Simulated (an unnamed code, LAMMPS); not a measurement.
## Amorphous 72SiO2-28V2O3 (mol %) (114 atoms): geometry optimisation

How does amorphous 72SiO2-28V2O3 (mol %) (114 atoms) relax, and what do bonds, charges and levels look like afterwards?

Calculated with the unnamed code; Kohn-Sham DFT, PBE, PAW (set soft_2), plane waves.

## (1) The structure

The cell holds 114 atoms: 23 Si, 18 V and 73 O. Cell: a = 11.342 Å, b = 11.342 Å, c = 11.342 Å, α = 90.0°, β = 90.0°, γ = 90.0°. 114 atoms (23 Si, 18 Cr, 73 O) placed at random at 3 g/cm³, melted at 5000 K for 10 ps at fixed volume with the Morse and Coulomb pair potential with partial charges (Pedone, Malavasi, Menziani, Cormack and Segre, J. Phys. Chem. B 110, 11780 (2006)). Quenched from 5000 K to 300 K at 10 K/ps and fixed volume, held 10 ps at zero pressure, then minimised at fixed cell. Then Cr was replaced by V and the cell scaled by 1.008 (the potential has no terms for the new elements, so the cell is a start for a DFT relaxation).

Limits known from the start: The quench rate of 10 K/ps is many orders above laboratory rates, so the cell is likely richer in defects and strain than a real sample. The starting topology of bonds comes from the classical model. Without a Hubbard term or exact exchange, open shells on V are likely too delocalised. Only the Γ point is sampled, in a cell whose shortest periodic width is 11 Å.

## (2) Single point at the start

A single point comes first, to see the forces before anything moves.

input.yaml

```yaml
crystal:
  lattice:
    - [11.34223, 0.0, 0.0]
    - [0.0, 11.34223, 0.0]
    - [0.0, 0.0, 11.34223]
  atoms:
    - { symbol: Si, position: [0.10754, 0.68576, 0.45458] }
    - { symbol: Si, position: [0.78285, 0.11437, 0.37434] }
    - { symbol: Si, position: [0.7101, 0.71496, 0.27737] }
    - { symbol: Si, position: [0.26791, 0.71078, 0.6778] }
    [... 104 atom lines left out ...]
    - { symbol: O, position: [0.67761, 0.02442, 0.4023] }
    - { symbol: O, position: [0.08928, 0.13872, 0.87586] }
    - { symbol: O, position: [0.4901, 0.15588, 0.61811] }
    - { symbol: O, position: [0.62374, 0.55427, 0.94914] }
    - { symbol: O, position: [0.50713, 0.21018, 0.13457] }
    - { symbol: O, position: [0.65071, 0.98567, 0.65322] }
magnetization:
  spin_polarized: true
kpoints:
  mp_grid: { grid: [1, 1, 1] }
hamiltonian:
  xc: pbe
scf:
  occupations: { method: gaussian, width: 0.025 }
  lower_state_search: "off"
output:
  forces: true
```

On the command line:

```console
> dft run input.yaml --threads 4 --pin off --max-ram 8192MiB --backend cpu --events-out ev --progress --plain --runs-dir out
```

The job ended after 3.3 min (4 threads of Arm Neoverse V1, shared host; peak memory 3.7 GiB; 13 min of CPU time).

The run gave:

```
free energy            : -108559.3183 eV
free energy per atom   : -952.2747 eV/atom
SCF cycles             : 60
r.m.s. force component : 0.8312 eV/Å
longest force          : 3.115 eV/Å
Fermi energy           : 6.954 eV
total moment           : 0.1964 μB
absolute moment        : 36.03 μB
```

The r.m.s. force component of 0.83 eV/Å sets the starting point.

Neighbours are counted within 2.08 Å (O-Si), 2.58 Å (O-V).

Length of the force by element and coordination:

```csv
element,coordination,atoms,mean length of the force (eV/Å),spread,least,most
O,all,73,1.38,0.650,0.320,3.11
O,2,35,1.55,0.763,0.549,3.11
O,3,34,1.23,0.482,0.320,2.53
O,4,4,1.21,0.418,0.551,1.62
Si,all,23,1.29,0.572,0.239,2.64
V,all,18,0.978,0.386,0.275,1.60
V,4,2,1.09,0.153,0.932,1.24
V,5,8,0.911,0.402,0.275,1.55
V,6,8,1.02,0.398,0.466,1.60
```

## (3) Relaxation

The atoms are relaxed in the fixed cell, aiming at the force tolerance of the input.

Changes to input.yaml since step 2:

```diff
@@ -18 +18,4 @@
   forces: true
+relax:
+  f_tol: 0.03
+  max_steps: 76
```

It took 19 min on 4 threads; peak memory 3.8 GiB.

Step by step:

```csv
step,energy less that of the first step (eV),largest force component (eV/Å)
1,0.0000,2.5351
2,-2.4833,1.5737
3,-4.1426,0.7028
4,-4.4956,0.7500
5,-4.6782,0.1771
6,-4.7100,0.2707
7,-4.8048,0.1493
8,-4.7596,0.3628
9,-4.8233,0.3549
10,-4.8325,0.1622
11,-4.8274,0.0992
12,-4.8369,0.0242
```

Relaxation steps 8, 11 were tried and not accepted.

The atoms that moved most (Å):

```csv
atom,dx,dy,dz,length
O67,0.160,-0.295,-0.222,0.403
O100,-0.122,-0.214,-0.301,0.389
O80,-0.008,0.228,0.261,0.346
V37,0.038,0.193,0.271,0.335
O47,0.009,0.148,0.273,0.310
O42,-0.282,0.037,-0.056,0.290
O76,-0.030,-0.135,0.252,0.288
Si4,0.179,-0.201,-0.093,0.285
```

The relaxation changed the energy by -42.4 meV/atom, and atoms moved by 0.19 Å r.m.s., 0.40 Å at most.

## (4) Distances and neighbours after relaxation

Bonds before and after, by the cutoffs listed below:

```csv
pair,bonds before,bonds after,mean before (Å),mean after (Å),spread before (Å),spread after (Å)
O-Si,92,92,1.619,1.640,0.037,0.027
O-V,96,96,2.043,2.025,0.123,0.140
```

Density 3.11 g/cm³, 12.80 Å³ an atom.

Pair distribution functions g(r), in bins of 0.2 Å:

```csv
r (Å),total,O-O,O-Si,O-V,Si-Si,Si-V,V-V
1.50,0.18,0.00,0.69,0.00,0.00,0.00,0.00
1.70,2.88,0.00,11.13,0.00,0.00,0.00,0.00
1.90,1.12,0.00,0.00,5.57,0.00,0.00,0.00
2.10,0.85,0.00,0.00,4.20,0.00,0.00,0.00
2.30,0.10,0.00,0.00,0.51,0.00,0.00,0.00
2.50,0.42,0.88,0.05,0.23,0.00,0.00,0.00
2.70,2.00,4.67,0.00,0.12,0.00,0.18,1.92
2.90,0.85,1.55,0.17,0.26,0.53,0.86,1.66
3.10,0.86,0.95,0.21,0.23,4.38,2.22,1.85
3.30,1.01,0.78,0.79,0.56,0.64,4.72,1.65
3.50,1.05,0.70,1.45,0.89,0.00,2.10,2.91
3.70,0.87,0.50,1.42,1.19,0.32,0.31,1.04
3.90,0.96,0.64,1.41,1.30,0.73,0.46,0.48
4.10,1.19,0.69,2.09,1.40,0.91,0.42,0.63
4.30,1.11,0.87,1.24,1.73,0.94,0.53,0.19
4.50,1.08,0.92,0.82,1.77,1.08,1.18,0.35
4.70,0.95,1.01,0.67,1.17,1.48,0.88,0.67
4.90,0.92,1.14,0.64,0.72,1.65,0.59,1.47
5.10,1.04,1.54,0.70,0.54,1.36,0.75,0.41
5.30,1.01,1.40,0.82,0.58,0.55,0.96,1.02
5.50,0.99,1.08,0.91,0.75,0.72,1.62,1.31
```

Bonds by pair of elements; cutoffs follow the first minimum of g(r), held within bounds set by covalent radii, and pairs that aren't listed don't count as bonded:

```csv
pair A-B,cutoff (Å),bonds,mean length (Å),spread (Å),shortest (Å),B about A,A about B
O-Si,2.08,92,1.64,0.027,1.58,1.26,4
O-V,2.58,96,2.02,0.14,1.81,1.31,5.33
```

How many atoms have how many bonded neighbours:

```csv
element,mean,2,3,4,5,6
O,2.58,36,32,5,0,0
Si,4,0,0,23,0,0
V,5.33,0,0,1,10,7
```

Bond angles, per cent of each kind in bins of 5°:

```csv
angle (°),O-V-O,O-Si-O,Si-O-V,V-O-V,Si-O-Si
65–70,1.4,0.0,0.0,0.0,0.0
70–75,4.3,0.0,0.0,0.0,0.0
75–80,8.5,0.0,0.0,7.3,0.0
80–85,8.5,0.0,1.2,5.5,0.0
85–90,13.3,0.0,1.2,10.9,0.0
90–95,15.2,0.7,3.6,12.7,0.0
95–100,8.1,3.6,3.6,10.9,0.0
100–105,6.6,9.4,3.6,14.5,0.0
105–110,4.7,40.6,2.4,0.0,0.0
110–115,2.8,34.1,6.0,1.8,0.0
115–120,2.4,9.4,12.0,9.1,0.0
120–125,1.9,1.5,14.5,5.5,8.3
125–130,2.4,0.7,12.0,3.6,4.2
130–135,1.4,0.0,13.3,9.1,4.2
135–140,1.4,0.0,9.6,5.5,33.3
140–145,1.9,0.0,7.2,0.0,16.7
145–150,0.9,0.0,3.6,1.8,16.7
150–155,0.9,0.0,1.2,1.8,0.0
155–160,4.3,0.0,1.2,0.0,4.2
160–165,2.8,0.0,2.4,0.0,4.2
165–170,1.4,0.0,1.2,0.0,8.3
170–175,3.8,0.0,0.0,0.0,0.0
175–180,0.9,0.0,0.0,0.0,0.0
```

Bond angles (no mean is given where the spread exceeds 20°):

```csv
angle,count,mean (°),spread (°)
O-V-O,211,-,-
O-Si-O,138,109,5
Si-O-V,83,125,16.9
V-O-V,55,106,19.5
Si-O-Si,24,143,12.1
```

Oxygen atoms by the number of network formers (Si, P, Ge, B, Al, As, Ga) bound to them:

```csv
network formers bound to O,O atoms,per cent
0,5,6.8
1,44,60.3
2,24,32.9
```

Network units: each former by its oxygen neighbours and how many of them bridge to another former:

```csv
former,O neighbours,bridging O,atoms
Si,4,1,9
Si,4,2,5
Si,4,3,7
Si,4,4,2
```

Bond length by coordination (bonds to H left out):

```csv
element,coordination,atoms,mean bond length (Å)
O,2,36,1.67
O,3,32,1.92
O,4,5,2.05
V,4,1,1.92
V,5,10,2.00
V,6,7,2.07
```

Rings of the network by King's shortest-path rule, up to 12 atoms, one path for each pair of neighbours; H, halogens, alkali and alkaline-earth atoms are left out, and the last column divides by all other atoms, bonded or not:

```csv
ring size (atoms),rings,per network atom
4,27,0.237
6,41,0.36
8,76,0.667
10,44,0.386
12,9,0.079
```

First main peaks of g(r), for some of the pairs, lie near 2.7 Å (O-O), 1.6 Å (O-Si), 2.0 Å (O-V), 3.1 Å (Si-Si) and 3.3 Å (Si-V). By these cutoffs 49 % of O atoms have 2, all Si atoms have 4 and 56 % of V atoms have 5 bonded neighbours. Counting bonds to Si alone, not to V, 33 % of the oxygens join two of these atoms and 60 % one; 7 % join none. The commonest Si unit has 4 oxygens, 1 of them shared with other formers (9 of 23 atoms). Rings of 8 atoms are the most common (39 % of those counted); sizes run from 4 to 12, where the search stops.

## (5) Single point at the relaxed geometry

The electronic structure is read at the final geometry, in a run of its own.

input.yaml

```yaml
crystal:
  lattice:
    - [11.34223, 0.0, 0.0]
    - [0.0, 11.34223, 0.0]
    - [0.0, 0.0, 11.34223]
  atoms:
    - { symbol: Si, position: [0.11114, 0.68234, 0.45773] }
    - { symbol: Si, position: [0.78305, 0.11014, 0.37263] }
    - { symbol: Si, position: [0.69696, 0.72098, 0.27008] }
    - { symbol: Si, position: [0.28367, 0.69305, 0.66962] }
    [... 104 atom lines left out ...]
    - { symbol: O, position: [0.67341, 0.02522, 0.41066] }
    - { symbol: O, position: [0.08487, 0.14099, 0.8731] }
    - { symbol: O, position: [0.49775, 0.14548, 0.60365] }
    - { symbol: O, position: [0.62718, 0.55952, 0.94339] }
    - { symbol: O, position: [0.496, 0.21484, 0.1372] }
    - { symbol: O, position: [0.63837, 0.97041, 0.65852] }
magnetization:
  spin_polarized: true
kpoints:
  mp_grid: { grid: [1, 1, 1] }
hamiltonian:
  xc: pbe
scf:
  occupations: { method: gaussian, width: 0.025 }
  lower_state_search: "off"
output:
  forces: true
  stress: true
  populations: true
  dos:
    method: { smearing: { sigma: 0.1 } }
    de: 0.1
    projected: { site_lists: { O: [O], Si: [Si], V: [V] } }
  eigenvalues: true
  write_density: true
  write_potential: true
  volumetric_format: npy
```

Wall time 3.5 min (4 threads); peak memory 3.8 GiB.

The program notes that the exchange-correlation potential is rough where the density is thin.

The run gave:

| Item | Value |
| --- | --- |
| free energy | -108564.1552 eV |
| free energy per atom | -952.3172 eV/atom |
| SCF cycles | 49 |
| pressure | 0.195 GPa |
| r.m.s. force component | 0.00717 eV/Å |
| longest force | 0.02671 eV/Å |
| Fermi energy | 7.114 eV |
| levels partly filled by over 2 per cent | 3 |
| absolute moment | 35.29 μB |
| spilling of the projection | 0.00857 |

Löwdin charges by element and coordination (they lack the spilled electrons, 0.057 e an atom on average):

```csv
element,coordination,atoms,mean charge (e),spread,least,most
O,all,73,-0.770,0.0308,-0.814,-0.654
O,2,36,-0.773,0.0184,-0.797,-0.715
O,3,32,-0.762,0.04,-0.814,-0.654
O,4,5,-0.794,0.0103,-0.805,-0.776
Si,all,23,1.71,0.0444,1.64,1.80
V,all,18,1.30,0.0465,1.22,1.36
V,4,1,1.31,0,1.31,1.31
V,5,10,1.33,0.0352,1.24,1.36
V,6,7,1.25,0.0271,1.22,1.28
```

Magnetic moments by element and coordination:

```csv
element,coordination,atoms,mean moment (μB),spread,least,most
O,all,73,-0.0012,0.0118,-0.0436,0.0384
O,2,36,0.001,0.0053,-0.0104,0.0147
O,3,32,-0.0039,0.0164,-0.0436,0.0384
O,4,5,-2.0e-4,0.0051,-0.0083,0.0076
Si,all,23,-2.0e-4,0.0015,-0.0034,0.0038
V,all,18,6.0e-4,1.36,-1.61,1.56
V,4,1,-1.37,0,-1.37,-1.37
V,5,10,0.342,1.27,-1.32,1.56
V,6,7,-0.291,1.39,-1.61,1.46
```

States in the cell by windows of 1 eV, zero at the Fermi level; the larger projections on atomic orbitals stand beside the total:

```csv
from (eV),to (eV),total up,total down,O p,V d
-18,-12,0.0,0.0,0.0,0.0
-12,-11,3.5,3.5,4.6,0.0
-11,-10,6.4,6.4,8.6,0.2
-10,-9,8.2,8.3,11.4,0.4
-9,-8,13.1,13.1,19.4,1.0
-8,-7,26.2,26.4,39.7,3.7
-7,-6,30.7,30.4,48.1,5.7
-6,-5,45.9,46.3,78.3,7.9
-5,-4,42.4,42.2,75.6,5.0
-4,-3,37.4,37.2,69.1,3.2
-3,-2,5.3,5.3,9.9,0.4
-2,-1,0.5,0.9,0.2,1.2
-1,0,17.6,16.5,4.1,28.9
0,1,13.5,12.8,3.6,21.3
1,2,25.0,29.6,5.8,44.9
2,3,26.6,25.0,6.9,38.7
3,4,8.1,6.7,2.6,9.6
4,5,6.1,6.1,1.6,0.7
```

Between -26 and -18 eV lie 146 more states.

The stored curve holds about 619 of the 764 electrons; the rest, give or take the few that broadening carries across the Fermi level, lie in deeper levels below its range.

The levels nearest the highest filled one (over half full), pooled over k-points and spins:

```csv
level less the highest filled one (eV),occupation
-0.182,1
-0.181,1
-0.164,1
-0.161,1
-0.0185,0.96
0,0.761
0.0229,0.279
0.0876,0
0.123,0
0.217,0
0.235,0
0.329,0
```

Mean Löwdin charges: O -0.77, Si +1.71, V +1.30 e (they miss 0.86 % of the electrons, so they add up to more than the cell's charge). The cell holds a total moment of 2.2e-5 μB, from site moments of up to 1.6 μB that point both ways; no search proves this magnetic order the lowest. Within 0.4 eV of the Fermi level the largest share is V d (84 % of the projected weight).

## (6) What came out

- energy change in the relaxation: -42.43 meV/atom
- r.m.s. displacement: 0.189 Å
- largest displacement: 0.403 Å
- free energy per atom: -952.3172 eV/atom
- pressure: 0.195 GPa
- r.m.s. force component: 0.00717 eV/Å
- wall time of the 3 DFT runs: 26 min

Relaxation lowers the energy by 42.4 meV/atom and moves atoms by 0.19 Å r.m.s.; the r.m.s. force component goes from 0.83 to 0.0072 eV/Å. By the final cutoffs 3 of 188 bonded pairs parted and 3 joined. First to last step the energy falls by 4.837 eV; the largest move, 0.40 Å, is that of O67. The O-Si bonds go from 1.619 Å (spread 0.037) to 1.640 Å (spread 0.027). By these cutoffs 49 % of O atoms have 2, all Si atoms have 4 and 56 % of V atoms have 5 bonded neighbours. Counting bonds to Si alone, not to V, 33 % of the oxygens join two of these atoms and 60 % one; 7 % join none. 3 levels are partly filled, by over 2 % (at Γ alone): no clear gap opens at this level. Levels of broken or missing bonds inside a gap of the host would look the same. The cell holds a total moment of 2.2e-5 μB, from site moments of up to 1.6 μB that point both ways; no search proves this magnetic order the lowest.

What to keep in mind: In the spin-polarised runs the search for a state of lower energy was switched off. The starting topology of bonds comes from the classical model; in DFT 3 of its 188 bonded pairs passed out of the cutoffs and 3 came within them. The run was spin polarised, started with 9 moments up and 9 down in a pattern of our own, ending at 0.0 μB in the cell; that starting order needn't be the real material's, and it bears on forces, charges and levels.

[Logs are printed without paths, hosts, clocks, repeated set-up lines and the standing remarks that a program may print on its own settings, such as how far it seeks lower states.]

[Hosts, paths, dates, database ids (printed as entryN), source tags and the programs' standing remarks are cut or masked in the printed files.]
